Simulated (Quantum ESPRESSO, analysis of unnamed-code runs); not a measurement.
**Vibrations at H_i in MgB2C2 (Pnnm) from displaced atoms (Quantum ESPRESSO)**

The cell holds 61 atoms: 12 Mg, 24 B, 24 C and 1 H. Cell: a = 8.420 Å, b = 8.420 Å, c = 8.239 Å, α = 90.0°, β = 90.0°, γ = 66.0°. It derives from MgB2C2. Nearest the centre at fractional (0.770, 0.185, 0.168): H61 at 0.79 Å, C13 at 1.93 Å, B6 at 2.08 Å, C15 at 2.10 Å, B32 at 2.11 Å, B12 at 2.12 Å, C38 at 2.22 Å, C18 at 2.23 Å. The cell carries charge +1.

```yaml
method: Quantum ESPRESSO plane-wave DFT, LDA, GBRV 1.5 LDA potentials; relaxation of all atoms of a defect supercell at fixed charge in a uniform background (and 2 further levels or steps)
program: Quantum ESPRESSO 7.5 and analysis of the unnamed code runs 0.2.0
settings_of_one_run: cutoff 612.256 eV, 152 bands, valence H: 1.0, Mg: 10.0, B: 3.0, C: 4.0 e, potential kinds H: us, Mg: us, B: us, C: us, LDA form PZ81
cost: 25 runs, 19 min in all on 4 MPI ranks of Arm Neoverse V1, shared host (the runs of this entry)
notes: The cell carries charge +1 in a uniform background. Limits: harmonic modes at zero temperature, one cell at the zone centre, and LDA’s own bond lengths, which move frequencies by a few per cent; hydrogen in a bridge or a short hydrogen bond is strongly anharmonic, and modes on the outer displaced atoms depend on the cut.
atoms_displaced: 4
highest_modes: 2484, 1052, 1026, 949 (2 modes) cm⁻¹
highest_mode_lies_on: H61, share 0.93
```

The highest mode lies at 2484 cm⁻¹, with a share of 0.93 on H61. In the relaxed cell the nearest neighbours of H61 are C13 at 1.16 Å, B30 at 1.97 Å and B10 at 1.97 Å.

[Logs are printed without paths, hosts, clocks, repeated set-up lines and the standing remarks that a program may print on its own settings, such as how far it seeks lower states.]

[Hosts, paths, dates, database ids (printed as entryN), source tags and the programs' standing remarks are cut or masked in the printed files.]
